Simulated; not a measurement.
# Collinear magnetic orders of Gd (Gadolinium)

Aim: find out whether Gd (Gadolinium) carries moments, and which collinear order costs least.

Main program and level: unnamed code; LDA with U = 6 eV on Gd f; plane-wave spin-polarised DFT, collinear, default PAW files, self-consistent single point.

Most raw output is cut from this account.

In doubt: warnings of the run leave room for a lower electronic state (steps 3, 4, 5), so energies may not be the lowest and differences between runs may mislead.

**1. Starting point**

Symmetry: P6_3/mmc, No. 194, hexagonal system. The conventional cell has a = 3.636 Å, b = 3.636 Å, c = 5.783 Å, α = 90.00°, β = 90.00°, γ = 120.00°. Gd has 12 Gd at 3.57 to 3.64 Å nearest.

**2. Start 1: ferro ++**

The first start has every moment pointing the same way.

input.yaml

```yaml
crystal:
  lattice:
    - [3.636, 0.0, 0.0]
    - [-1.818, 3.1488683682, 0.0]
    - [0.0, 0.0, 5.7826]
  atoms:
    - { symbol: Gd, position: [0.3333333333, 0.6666666667, 0.25], spin: 7.0 }
    - { symbol: Gd, position: [0.6666666667, 0.3333333333, 0.75], spin: 7.0 }
magnetization:
  spin_polarized: true
kpoints:
  mp_grid: { grid: [10, 10, 6] }
hamiltonian:
  xc: lda
  hubbard: { sites: [{ species: Gd, l: f, u_eff: 6.0 }] }
scf:
  occupations: { method: fermi_dirac, width: 0.1 }
checkpoint:
  write: ground.run
  compress: false
  write_wavefunctions: false
  write_every: 100000
```

Run with:

```console
> dft run input.yaml --threads 4 --pin off --max-ram 8192MiB --backend cpu --events-out ev --progress --plain --runs-dir out
```

Run time: 5.2 s. Hardware: 4 threads of Arm Neoverse V2, shared host; peak memory 0.51 GiB; 15 s of CPU time.

Site moment by atom:

```csv
atom,site moment (μB)
Gd1,7.44
Gd2,7.44
```

The run ends ferromagnetic, with moments up to 7.44 μB.

**3. Order 2, typed as antiferro +−**

Opposed moments come next; the k mesh has the same density, so that energies compare.

input.yaml, the sections that differ from step 2:

```yaml
crystal:
  lattice:
    - [3.636, 0.0, 0.0]
    - [-1.818, 3.1488683682, 0.0]
    - [0.0, 0.0, 5.7826]
  atoms:
    - { symbol: Gd, position: [0.3333333333, 0.6666666667, 0.25], spin: 7.0 }
    - { symbol: Gd, position: [0.6666666667, 0.3333333333, 0.75], spin: -7.0 }
output:
  write_density: true
  write_potential: true
  elf: true
  volumetric_format: npy
# magnetization, kpoints, hamiltonian, scf, checkpoint: as in step 2
```

It took 8.8 s on 4 threads; peak memory 0.58 GiB; 33 s of CPU time.

Site moment by atom:

```csv
atom,site moment (μB)
Gd1,7.34
Gd2,-7.34
```

The run ends antiferromagnetic, with moments up to 7.34 μB, 25.5 meV an atom above the first run in free energy.

Spin density in the ac plane at fractional y = 0.333, with atoms of Gd within 0.2 Å of it.

Ten even steps from '_' (-13 e/Å³) to '@' (0 e/Å³), each cell a mean:
```
@@@@@@@@@@@@@@@@@@@@@@@@@@@@
@@@@@@@@@@@@@@@@@@@@@@@@@@@@
@@@@@@@@@@@@@@@@@@@@@@@@@@@@
@@@@@@@@@@@@@@@@##++**%%@@@@
@@@@@@@@@@@@@@%%==__::**@@@@
@@@@@@@@@@@@@@##--__..**@@@@
@@@@@@@@@@@@@@%%**==++%%@@@@
@@@@@@@@@@@@@@@@@@%%%%@@@@@@
@@@@@@@@@@@@@@@@@@@@@@@@@@@@
@@@@@@@@@@@@@@@@@@@@@@@@@@@@
@@@@@@@@@@@@@@@@@@@@@@@@@@@@
@@@@@@@@@@@@@@@@@@@@@@@@@@@@
@@@@@@@@@@@@@@@@@@@@@@@@@@@@
@@@@@@@@@@@@@@@@@@@@@@@@@@@@
@@@@@@@@@@@@@@@@@@@@@@@@@@@@
@@@@@@@@@@@@@@@@@@@@@@@@@@@@
@@@@@@@@@@@@@@@@@@@@@@@@@@@@
@@@@@@@@@@@@@@@@@@@@@@@@@@@@
@@@@@@@@@@@@@@@@@@@@@@@@@@@@
@@@@@@@@@@@@@@@@@@@@@@@@@@@@
@@@@@@@@@@@@@@@@@@@@@@@@@@@@
@@@@@@@@@@@@@@@@@@@@@@@@@@@@
```
Columns run along a (3.6 Å), rows up along c (5.8 Å). Atoms in or near the plane, at fractional coordinates: Gd at (0.67, 0.75).

Valence density in the ac plane at fractional y = 0.333, with atoms of Gd within 0.2 Å of it. It is the smooth field of the valence electrons, not physical close to the nuclei.

Ten steps, logarithmic in the rise over the least value, from '_' (0 e/Å³) to '@' (13 e/Å³), each cell a mean:
```
______________....::::..____
____________..--======--::..
__________..--==******++--::
..________::==**%%@@%%##++--
..______..--++##@@@@@@%%**==
..______..--++%%@@@@@@%%**==
..________::++##%%@@@@##++--
__________..--++######**==::
____________::--==++++==::..
______________..::::::....__
____________________________
____________________________
____________________________
..........__________________
..::::::::..________________
::::----::..______________..
::::----::..______________..
..::::::::..________________
..........__________________
____________________________
____________________________
____________________________
```
Columns run along a (3.6 Å), rows up along c (5.8 Å). Atoms in or near the plane, at fractional coordinates: Gd at (0.67, 0.75).

ELF in the ac plane at fractional y = 0.333, with atoms of Gd within 0.2 Å of it. It is the smooth field of the valence electrons, not physical close to the nuclei.

Ten even steps from '0' (0.14) to '9' (0.82), each cell a mean:
```
12332000111000
02321003566410
01210037999851
00100269999984
00000389735995
00000389725995
00100279989984
00210047999862
01320014677520
12331000122100
12222100000001
10001112222211
00000013455420
00000013566410
01221002566310
12332001465300
13432001465200
02221002566300
00110002566310
00000013555420
00000112333221
12221110000001
```
Columns run along a (3.6 Å), rows up along c (5.8 Å). Atoms in or near the plane, at fractional coordinates: Gd at (0.67, 0.75).

**4. Start 3: antiferro q=(0,1/2,1/2) +−+−**

Wavevectors q are in fractions of the reciprocal vectors of the first cell as typed.

This order needs a doubled cell of 4 atoms.

input.yaml, the sections that differ from step 3:

```yaml
crystal:
  lattice:
    - [3.636, 0.0, 0.0]
    - [-3.636, 6.2977367364, 0.0]
    - [-1.818, 3.1488683682, 5.7826]
  atoms:
    - { symbol: Gd, position: [0.3333333333, 0.2083333333, 0.25], spin: 7.0 }
    - { symbol: Gd, position: [0.3333333333, 0.7083333333, 0.25], spin: -7.0 }
    - { symbol: Gd, position: [0.6666666667, 0.7916666666, 0.75], spin: 7.0 }
    - { symbol: Gd, position: [0.6666666667, 0.2916666666, 0.75], spin: -7.0 }
kpoints:
  mp_grid: { grid: [10, 10, 10] }
# magnetization, hamiltonian, scf, checkpoint: as in step 3
# output: removed
```

Elapsed: 2.6 min, on 4 threads; peak memory 3.4 GiB.

Site moment by atom:

```csv
atom,site moment (μB)
Gd1,7.32
Gd2,-7.32
Gd3,7.32
Gd4,-7.32
```

The run ends antiferromagnetic, with moments up to 7.32 μB, 32.3 meV an atom above the first run in free energy.

**5. Start 4: antiferro q=(0,1/2,0) +−+−**

The density is converged from the given moments; the state reached depends on that start.

The cell is doubled to 4 atoms to hold this order.

This run holds the same structure in another cell (c 6.831 → 5.783 Å, α 57.8 → 90.0°, β 105.4 → 90.0°).

input.yaml, the sections that differ from step 4:

```yaml
crystal:
  lattice:
    - [3.636, 0.0, 0.0]
    - [-3.636, 6.2977367364, 0.0]
    - [0.0, 0.0, 5.7826]
  atoms:
    - { symbol: Gd, position: [0.3333333333, 0.3333333334, 0.25], spin: 7.0 }
    - { symbol: Gd, position: [0.3333333333, 0.8333333333, 0.25], spin: -7.0 }
    - { symbol: Gd, position: [0.6666666667, 0.1666666666, 0.75], spin: 7.0 }
    - { symbol: Gd, position: [0.6666666667, 0.6666666666, 0.75], spin: -7.0 }
kpoints:
  mp_grid: { grid: [10, 10, 6] }
# magnetization, hamiltonian, scf, checkpoint: as in step 4
```

Run time: 84 s. Hardware: 4 threads; peak memory 1.9 GiB; 5.5 min of CPU time.

The run ends antiferromagnetic, with moments up to 7.35 μB, 28.4 meV an atom above the first run in free energy.

**6. Ranking**

Lowest of the starts tried; no proof of the ground state. Ranking, by row:

```csv
typed order,final state,order kept,energy over the lowest (meV an atom),energy (meV a magnetic atom),largest moment (μB),net moment (μB a cell),atoms
ferro ++,ferromagnetic,yes,0,0,7.443,15.43,2
antiferro +-,antiferromagnetic,yes,25.5,25.5,7.34,0,2
"antiferro q=(0,1/2,0) +-+-",antiferromagnetic,yes,28.43,28.43,7.347,0,4
"antiferro q=(0,1/2,1/2) +-+-",antiferromagnetic,yes,32.33,32.33,7.323,0,4
```

**7. Against a Heisenberg model**

Couplings from a run on the lowest state (constrained moments), the nearest shells, then any above a tenth of the largest J:

```csv
pair,distance (Å),mean J (meV),range within the shell (meV)
Gd–Gd,3.57,0.963,0
Gd–Gd,3.64,1.11,0
Gd–Gd,5.10,-0.500,0
Gd–Gd,5.78,-0.306,0
Gd–Gd,6.26,0.0867,0
Gd–Gd,6.30,0.142,0
Gd–Gd,6.83,0.0343,0
Gd–Gd,7.27,-0.0178,0
Gd–Gd,8.10,0.234,0
Gd–Gd,8.92,0.164,0
```

With E = −Σ J e·e over ordered pairs, summed pair by pair out to 11.48 Å, the orders cost (meV a magnetic atom):

```csv
typed order,self-consistent,from the couplings
ferro ++,0.0,0.0
antiferro +-,25.5,15.3
"antiferro q=(0,1/2,0) +-+-",28.4,13.3
"antiferro q=(0,1/2,1/2) +-+-",32.3,18.7
```

**8. Results**

- lowest state found: ferromagnetic (typed ferro ++)
- largest site moment in that state: 7.44 μB
- net moment a cell in that state: 15.4 μB
- next state: antiferromagnetic, 25.5 meV a magnetic atom higher

**Reading.** Of the runs that finished, the ferromagnetic state from the start «ferro ++» lies lowest, with moments up to 7.44 μB, 26 meV a magnetic atom below the next, an antiferromagnetic state. The moments on Gd change by no more than 2 % between the orders, so they keep their size. The couplings rank the orders otherwise than the self-consistent runs; why was not tested. These are free energies at a smearing of 0.1 eV; extrapolated to zero width the step to the next state is 32.2 meV a magnetic atom.

**Limits.** The k meshes of the cells are not all equivalent, which blurs small differences. Only free energies at a smearing of 0.1 eV are compared; with states at the Fermi level the differences shift at zero width. Only 4 distinct end states were reached, which is no proof of the ground state: further patterns and wavevectors are not in the ranking. The cell is a database entry; whether it is the phase that this substance takes at low temperature was not checked, so the results belong to this structure alone. The 4f shell is half filled, so it carries no orbital moment to first order.

[Logs and program files are shortened in this print: banners, set-up blocks, solver, clock and traceback lines can be left out without a mark of their own.]

[Logs are printed without paths, hosts, clocks, repeated set-up lines and the standing remarks that a program may print on its own settings, such as how far it seeks lower states.]

[Hosts, paths, dates, database ids (printed as entryN), source tags and the programs' standing remarks are cut or masked in the printed files.]

[Where a cell is said to come from a database of computed structures, the database is the Materials Project.]
